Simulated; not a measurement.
# NaCrO2: parallel and opposed starts

Aim: find out whether NaCrO2 carries moments, and which collinear order costs least.

Main program and level: unnamed code; PBEsol with U = 3.5 eV on Cr d; plane-wave spin-polarised DFT, collinear, default PAW files, self-consistent single point.

Report form: the programs' logs are mostly left out.

In doubt: couplings from runs with rigid moments are approximate, which bears on exchange couplings and what follows from them.

### Step 1. Set-up

The structure is trigonal, space group R-3m (No. 166). The conventional cell has a = 2.973 Å, b = 2.973 Å, c = 15.965 Å, α = 90.00°, β = 90.00°, γ = 120.00°. Na has 6 O at 2.35 Å nearest. Nearest to Cr lie 6 O at 2.01 Å. O has 3 Cr at 2.01 Å and 3 Na at 2.35 Å nearest. Farther neighbours and most contacts between anions are not listed.

### Step 2. Run 1 (ferro +)

A self-consistent run from these starting moments shows which magnetic state they lead to.

All moments start parallel, the simplest order.

input.yaml reads:

```yaml
crystal:
  lattice:
    - [1.48625, 0.858087, 5.3218]
    - [-1.48625, 0.858087, 5.3218]
    - [0.0, -1.716174, 5.3218]
  atoms:
    - { symbol: Na, position: [0.5, 0.5, 0.5] }
    - { symbol: Cr, position: [0.0, 0.0, 0.0], spin: 3.0 }
    - { symbol: O, position: [0.26719628, 0.26719628, 0.26719628] }
    - { symbol: O, position: [0.73280372, 0.73280372, 0.73280372] }
magnetization:
  spin_polarized: true
kpoints:
  mp_grid: { grid: [12, 12, 12] }
hamiltonian:
  xc: pbesol
  hubbard: { sites: [{ species: Cr, l: d, u_eff: 3.5 }] }
scf:
  occupations: { method: fermi_dirac, width: 0.05 }
checkpoint:
  write: ground.run
  compress: false
  write_wavefunctions: false
  write_every: 100000
```

The run is started by

```console
$ dft run input.yaml --threads 4 --pin off --max-ram 8192MiB --backend cpu --events-out ev --progress --plain --runs-dir out
```

The job ended after 15 s (4 threads of Intel Xeon Platinum 8259CL at 2.50GHz (Skylake/Cascade Lake), shared host; peak memory 0.66 GiB; 53 s of CPU time).

Site moment by atom:

```csv
atom,site moment (μB)
Na1,0.00
Cr2,2.50
O3,-0.03
O4,-0.03
```

The run ends ferromagnetic, with moments up to 2.50 μB.

### Step 3. Order 2, typed as antiferro q=(1/2,1/2,1/2) +−

Wavevectors q are in fractions of the reciprocal vectors of the first cell as typed.

Opposed moments come next; the k mesh has the same density, so that energies compare.

To compare like with like, the orbital state of the lowest run so far is carried over.

This order needs a doubled cell of 8 atoms.

input.yaml reads:

```yaml
crystal:
  lattice:
    - [2.9725, 1.716174, 10.6436]
    - [0.0, 1.716174, 10.6436]
    - [1.48625, -0.858087, 10.6436]
  atoms:
    - { symbol: Na, position: [0.75, 0.5, 0.5] }
    - { symbol: Na, position: [0.25, 0.5, 0.5] }
    - { symbol: Cr, position: [0.0, 0.0, 0.0], spin: 3.0 }
    - { symbol: Cr, position: [0.5, 0.0, 0.0], spin: -3.0 }
    - { symbol: O, position: [0.86640186, 0.26719628, 0.26719628] }
    - { symbol: O, position: [0.36640186, 0.26719628, 0.26719628] }
    - { symbol: O, position: [0.63359814, 0.73280372, 0.73280372] }
    - { symbol: O, position: [0.13359814, 0.73280372, 0.73280372] }
magnetization:
  spin_polarized: true
kpoints:
  mp_grid: { grid: [6, 12, 12] }
hamiltonian:
  xc: pbesol
  hubbard:
    occupation_matrices:
      a1_more:
        matrix:
          - [0.9921, 0.0, 0.0, 0.0, 0.0]
          - [0.0, 0.5839, 0.0, 0.0, 0.3117]
          - [0.0, 0.0, 0.5839, 0.3117, 0.0]
          - [0.0, 0.0, 0.3117, 0.7528, 0.0]
          - [0.0, 0.3117, 0.0, 0.0, 0.7528]
      a1_less:
        matrix:
          - [0.0806, 0.0, 0.0, 0.0, 0.0]
          - [0.0, 0.1716, 0.0, 0.0, -0.0706]
          - [0.0, 0.0, 0.1716, -0.0706, 0.0]
          - [0.0, 0.0, -0.0706, 0.143, 0.0]
          - [0.0, -0.0706, 0.0, 0.0, 0.143]
    sites:
      - { site: 2, l: d, u_eff: 3.5, starting_ns: [{ spin: up, occupation_matrix: a1_more }, { spin: down, occupation_matrix: a1_less }] }
      - { site: 3, l: d, u_eff: 3.5, starting_ns: [{ spin: up, occupation_matrix: a1_less }, { spin: down, occupation_matrix: a1_more }] }
scf:
  occupations: { method: fermi_dirac, width: 0.05 }
  lower_state_search: "off"
checkpoint:
  write: ground.run
  compress: false
  write_wavefunctions: false
  write_every: 100000
```

Run time: 21 s. Hardware: 4 threads; peak memory 0.94 GiB; 75 s of CPU time.

Site moment by atom:

```csv
atom,site moment (μB)
Na1,0.00
Na2,0.00
Cr3,2.50
Cr4,-2.50
O5,0.03
O6,-0.03
O7,-0.03
O8,0.03
```

The run ends antiferromagnetic, with moments up to 2.50 μB.

### Step 4. Start 3: antiferro q=(0,1/2,1/2) +−

The shells start from the occupation matrices of the lowest run so far, in the hope that the orders share one orbital state.

The cell is doubled to 8 atoms to hold this order.

This run holds the same structure in another cell (a 11.183 → 5.592 Å, b 10.781 → 11.183 Å, α 15.8 → 15.4°, β 15.4 → 27.0°, γ 15.4 → 30.8°).

input.yaml, the sections that differ from step 3:

```yaml
crystal:
  lattice:
    - [1.48625, 0.858087, 5.3218]
    - [-2.9725, 1.716174, 10.6436]
    - [-1.48625, -0.858087, 10.6436]
  atoms:
    - { symbol: Na, position: [0.5, 0.0, 0.5] }
    - { symbol: Na, position: [0.5, 0.5, 0.5] }
    - { symbol: Cr, position: [0.0, 0.0, 0.0], spin: 3.0 }
    - { symbol: Cr, position: [0.0, 0.5, 0.0], spin: -3.0 }
    - { symbol: O, position: [0.26719628, 0.0, 0.26719628] }
    - { symbol: O, position: [0.26719628, 0.5, 0.26719628] }
    - { symbol: O, position: [0.73280372, 0.0, 0.73280372] }
    - { symbol: O, position: [0.73280372, 0.5, 0.73280372] }
kpoints:
  mp_grid: { grid: [12, 6, 12] }
# magnetization, hamiltonian, scf, checkpoint: as in step 3
```

Run time: 28 s. Hardware: 4 threads; peak memory 1.6 GiB; 1.8 min of CPU time.

Site moment by atom:

```csv
atom,site moment (μB)
Na1,0.00
Na2,0.00
Cr3,2.46
Cr4,-2.46
O5,0.01
O6,-0.01
O7,0.01
O8,-0.01
```

The run ends antiferromagnetic, with moments up to 2.46 μB, 2.32 meV an atom below the first run in free energy.

### Step 5. Start 4: antiferro q=(0,0,1/2) +−

The shells start from the occupation matrices of the lowest run so far, in the hope that the orders share one orbital state.

The cell is doubled to 8 atoms to hold this order.

This run holds the same structure in another cell (b 11.183 → 5.592 Å, c 10.781 → 11.183 Å, α 15.4 → 30.8°, β 27.0 → 30.8°).

input.yaml reads:

```yaml
crystal:
  lattice:
    - [1.48625, 0.858087, 5.3218]
    - [-1.48625, 0.858087, 5.3218]
    - [0.0, -3.432348, 10.6436]
  atoms:
    - { symbol: Na, position: [0.5, 0.5, 0.25] }
    - { symbol: Na, position: [0.5, 0.5, 0.75] }
    - { symbol: Cr, position: [0.0, 0.0, 0.0], spin: 3.0 }
    - { symbol: Cr, position: [0.0, 0.0, 0.5], spin: -3.0 }
    - { symbol: O, position: [0.26719628, 0.26719628, 0.13359814] }
    - { symbol: O, position: [0.26719628, 0.26719628, 0.63359814] }
    - { symbol: O, position: [0.73280372, 0.73280372, 0.36640186] }
    - { symbol: O, position: [0.73280372, 0.73280372, 0.86640186] }
magnetization:
  spin_polarized: true
kpoints:
  mp_grid: { grid: [12, 12, 6] }
hamiltonian:
  xc: pbesol
  hubbard:
    occupation_matrices:
      a1_more:
        matrix:
          - [0.9903, -0.0024, -0.0014, 0.0013, 0.0023]
          - [-0.0024, 0.5862, 0.0003, -0.0039, 0.3141]
          - [-0.0014, 0.0003, 0.5858, 0.3186, -0.0039]
          - [0.0013, -0.0039, 0.3186, 0.7367, 0.0071]
          - [0.0023, 0.3141, -0.0039, 0.0071, 0.7449]
      a1_less:
        matrix:
          - [0.0858, 0.0002, 0.0001, 0.001, 0.0018]
          - [0.0002, 0.1787, -0.0031, 0.0012, -0.0722]
          - [0.0001, -0.0031, 0.1823, -0.0736, 0.0012]
          - [0.001, 0.0012, -0.0736, 0.1434, 0.0]
          - [0.0018, -0.0722, 0.0012, 0.0, 0.1434]
    sites:
      - { site: 2, l: d, u_eff: 3.5, starting_ns: [{ spin: up, occupation_matrix: a1_more }, { spin: down, occupation_matrix: a1_less }] }
      - { site: 3, l: d, u_eff: 3.5, starting_ns: [{ spin: up, occupation_matrix: a1_less }, { spin: down, occupation_matrix: a1_more }] }
scf:
  occupations: { method: fermi_dirac, width: 0.05 }
  lower_state_search: "off"
checkpoint:
  write: ground.run
  compress: false
  write_wavefunctions: false
  write_every: 100000
```

It took 45 s on 4 threads; peak memory 2.4 GiB.

The run ends antiferromagnetic, with moments up to 2.46 μB, 2.39 meV an atom below the first run in free energy.

### Step 6. Start 5: antiferro q=(0,1/2,1/2) +−

The same order again, its shells started from the orbital state of the lowest run.

input.yaml reads:

```yaml
crystal:
  lattice:
    - [1.48625, 0.858087, 5.3218]
    - [-2.9725, 1.716174, 10.6436]
    - [-1.48625, -0.858087, 10.6436]
  atoms:
    - { symbol: Na, position: [0.5, 0.0, 0.5] }
    - { symbol: Na, position: [0.5, 0.5, 0.5] }
    - { symbol: Cr, position: [0.0, 0.0, 0.0], spin: 3.0 }
    - { symbol: Cr, position: [0.0, 0.5, 0.0], spin: -3.0 }
    - { symbol: O, position: [0.26719628, 0.0, 0.26719628] }
    - { symbol: O, position: [0.26719628, 0.5, 0.26719628] }
    - { symbol: O, position: [0.73280372, 0.0, 0.73280372] }
    - { symbol: O, position: [0.73280372, 0.5, 0.73280372] }
magnetization:
  spin_polarized: true
kpoints:
  mp_grid: { grid: [12, 6, 12] }
hamiltonian:
  xc: pbesol
  hubbard:
    occupation_matrices:
      a1_more:
        matrix:
          - [0.9903, 0.0, 0.0027, -0.0027, 0.0]
          - [0.0, 0.5856, 0.0, 0.0, 0.3208]
          - [0.0027, 0.0, 0.5864, 0.3119, 0.0]
          - [-0.0027, 0.0, 0.3119, 0.749, 0.0]
          - [0.0, 0.3208, 0.0, 0.0, 0.7326]
      a1_less:
        matrix:
          - [0.0858, 0.0, -0.0002, -0.002, 0.0]
          - [0.0, 0.1841, 0.0, 0.0, -0.0742]
          - [-0.0002, 0.0, 0.1769, -0.0714, 0.0]
          - [-0.002, 0.0, -0.0714, 0.1433, 0.0]
          - [0.0, -0.0742, 0.0, 0.0, 0.1434]
    sites:
      - { site: 2, l: d, u_eff: 3.5, starting_ns: [{ spin: up, occupation_matrix: a1_more }, { spin: down, occupation_matrix: a1_less }] }
      - { site: 3, l: d, u_eff: 3.5, starting_ns: [{ spin: up, occupation_matrix: a1_less }, { spin: down, occupation_matrix: a1_more }] }
scf:
  occupations: { method: fermi_dirac, width: 0.05 }
  lower_state_search: "off"
checkpoint:
  write: ground.run
  compress: false
  write_wavefunctions: false
  write_every: 100000
```

The job ended after 43 s (4 threads; peak memory 2.4 GiB; 2.7 min of CPU time).

The run ends antiferromagnetic, with moments up to 2.46 μB, 2.32 meV an atom below the first run in free energy.

It ends on the same state as the earlier run of this order.

### Step 7. Run 6 (ferro +)

An open shell under U can end in several orbital states, so this order is run again from the occupation matrices of the lowest run so far.

input.yaml reads:

```yaml
crystal:
  lattice:
    - [1.48625, 0.858087, 5.3218]
    - [-1.48625, 0.858087, 5.3218]
    - [0.0, -1.716174, 5.3218]
  atoms:
    - { symbol: Na, position: [0.5, 0.5, 0.5] }
    - { symbol: Cr, position: [0.0, 0.0, 0.0], spin: 3.0 }
    - { symbol: O, position: [0.26719628, 0.26719628, 0.26719628] }
    - { symbol: O, position: [0.73280372, 0.73280372, 0.73280372] }
magnetization:
  spin_polarized: true
kpoints:
  mp_grid: { grid: [12, 12, 12] }
hamiltonian:
  xc: pbesol
  hubbard:
    occupation_matrices:
      a1_more:
        matrix:
          - [0.9903, 0.0, 0.0027, -0.0027, 0.0]
          - [0.0, 0.5856, 0.0, 0.0, 0.3208]
          - [0.0027, 0.0, 0.5864, 0.3119, 0.0]
          - [-0.0027, 0.0, 0.3119, 0.749, 0.0]
          - [0.0, 0.3208, 0.0, 0.0, 0.7326]
      a1_less:
        matrix:
          - [0.0858, 0.0, -0.0002, -0.002, 0.0]
          - [0.0, 0.1841, 0.0, 0.0, -0.0742]
          - [-0.0002, 0.0, 0.1769, -0.0714, 0.0]
          - [-0.002, 0.0, -0.0714, 0.1433, 0.0]
          - [0.0, -0.0742, 0.0, 0.0, 0.1434]
    sites:
      - { site: 1, l: d, u_eff: 3.5, starting_ns: [{ spin: up, occupation_matrix: a1_more }, { spin: down, occupation_matrix: a1_less }] }
scf:
  occupations: { method: fermi_dirac, width: 0.05 }
  lower_state_search: "off"
checkpoint:
  write: ground.run
  compress: false
  write_wavefunctions: false
  write_every: 100000
```

Run time: 20 s. Hardware: 4 threads; peak memory 1 GiB; 73 s of CPU time.

The run ends ferromagnetic, with moments up to 2.50 μB.

It ends on the same state as the earlier run of this order.

### Step 8. Order 7, typed as antiferro q=(1/2,1/2,1/2) +−

An open shell under U can end in several orbital states, so this order is run again from the occupation matrices of the lowest run so far.

input.yaml reads:

```yaml
crystal:
  lattice:
    - [2.9725, 1.716174, 10.6436]
    - [0.0, 1.716174, 10.6436]
    - [1.48625, -0.858087, 10.6436]
  atoms:
    - { symbol: Na, position: [0.75, 0.5, 0.5] }
    - { symbol: Na, position: [0.25, 0.5, 0.5] }
    - { symbol: Cr, position: [0.0, 0.0, 0.0], spin: 3.0 }
    - { symbol: Cr, position: [0.5, 0.0, 0.0], spin: -3.0 }
    - { symbol: O, position: [0.86640186, 0.26719628, 0.26719628] }
    - { symbol: O, position: [0.36640186, 0.26719628, 0.26719628] }
    - { symbol: O, position: [0.63359814, 0.73280372, 0.73280372] }
    - { symbol: O, position: [0.13359814, 0.73280372, 0.73280372] }
magnetization:
  spin_polarized: true
kpoints:
  mp_grid: { grid: [6, 12, 12] }
hamiltonian:
  xc: pbesol
  hubbard:
    occupation_matrices:
      a1_more:
        matrix:
          - [0.9903, 0.0, 0.0027, -0.0027, 0.0]
          - [0.0, 0.5856, 0.0, 0.0, 0.3208]
          - [0.0027, 0.0, 0.5864, 0.3119, 0.0]
          - [-0.0027, 0.0, 0.3119, 0.749, 0.0]
          - [0.0, 0.3208, 0.0, 0.0, 0.7326]
      a1_less:
        matrix:
          - [0.0858, 0.0, -0.0002, -0.002, 0.0]
          - [0.0, 0.1841, 0.0, 0.0, -0.0742]
          - [-0.0002, 0.0, 0.1769, -0.0714, 0.0]
          - [-0.002, 0.0, -0.0714, 0.1433, 0.0]
          - [0.0, -0.0742, 0.0, 0.0, 0.1434]
    sites:
      - { site: 2, l: d, u_eff: 3.5, starting_ns: [{ spin: up, occupation_matrix: a1_more }, { spin: down, occupation_matrix: a1_less }] }
      - { site: 3, l: d, u_eff: 3.5, starting_ns: [{ spin: up, occupation_matrix: a1_less }, { spin: down, occupation_matrix: a1_more }] }
scf:
  occupations: { method: fermi_dirac, width: 0.05 }
  lower_state_search: "off"
checkpoint:
  write: ground.run
  compress: false
  write_wavefunctions: false
  write_every: 100000
```

Run time: 35 s. Hardware: 4 threads; peak memory 1.7 GiB; 2.2 min of CPU time.

The run ends antiferromagnetic, with moments up to 2.50 μB.

It ends on the same state as the earlier run of this order.

### Step 9. Energies of the orders

Lowest of the starts tried; no proof of the ground state. Ranking, by row:

```csv
typed order,final state,order kept,energy over the lowest (meV an atom),energy (meV a magnetic atom),largest moment (μB),net moment (μB a cell),atoms
"antiferro q=(0,0,1/2) +-",antiferromagnetic,yes,0,0,2.46,0,8
"antiferro q=(0,1/2,1/2) +-",antiferromagnetic,yes,0.071,0.284,2.46,0,8
ferro +,ferromagnetic,yes,2.394,9.575,2.5,3,4
"antiferro q=(1/2,1/2,1/2) +-",antiferromagnetic,yes,2.429,9.714,2.5,0,8
```

### Step 10. Against a Heisenberg model

Couplings from a run on the lowest state (rigid moments), for some of the shells:

```csv
pair,distance (Å),mean J (meV),range within the shell (meV)
Cr–Cr,2.97,-0.729,0.39
Cr–Cr,5.15,0.0588,0.0094
Cr–Cr,5.59,0.00536,0
Cr–Cr,5.95,-0.281,0.016
Cr–Cr,6.33,-0.0176,0
Cr–Cr,7.00,0.00999,0
Cr–Cr,7.86,0.00362,0
Cr–Cr,8.16,1.9e-4,0
```

With E = −Σ J e·e over ordered pairs, summed pair by pair out to 11.72 Å, the orders cost (meV a magnetic atom):

```csv
typed order,self-consistent,from the couplings
"antiferro q=(0,0,1/2) +-",0.0,0.0
"antiferro q=(0,1/2,1/2) +-",0.3,1.9
ferro +,9.6,6.5
"antiferro q=(1/2,1/2,1/2) +-",9.7,6.6
```

### Step 11. What came out

```
lowest state found                : antiferromagnetic (typed antiferro q=(0,0,1/2) +−)
largest site moment in that state : 2.46 μB
net moment a cell in that state   : 0 μB
next state                        : antiferromagnetic, 0.284 meV a magnetic atom higher
```

In words: Of the runs that finished, the antiferromagnetic state from the start «antiferro q=(0,0,1/2) +−» lies lowest, with moments up to 2.46 μB, 0.28 meV a magnetic atom below the next, another antiferromagnetic state. The two lowest states lie so close that the mesh, the functional or spin–orbit coupling could swap them. The moments on Cr change by no more than 2 % between the orders, so they keep their size. A coupling run on the lowest state with moments reads a negative rotation (-5.0 meV a cell at q = (0.00, 0.31, 0.38) of its cell, a point of a coarse mesh), so another order, collinear or not, may lie lower; for orders in the ranking the self-consistent energies outweigh this reading. The couplings rank the orders as the self-consistent runs do; the largest miss is 3.16 meV, on an order at 9.71 meV.

**Limits.** Only the starts of this study were tried, which is no proof of the ground state: further patterns and wavevectors are not in the ranking. The cell is a database entry; whether it is the phase that this substance takes at low temperature was not checked, so the results belong to this structure alone. The program's own search for lower states was off in the run that this rests on.

[Logs and program files are shortened in this print: banners, set-up blocks, solver, clock and traceback lines can be left out without a mark of their own.]

[Logs are printed without paths, hosts, clocks, repeated set-up lines and the standing remarks that a program may print on its own settings, such as how far it seeks lower states.]

[Hosts, paths, dates, database ids (printed as entryN), source tags and the programs' standing remarks are cut or masked in the printed files.]

[Where a cell is said to come from a database of computed structures, the database is the Materials Project.]
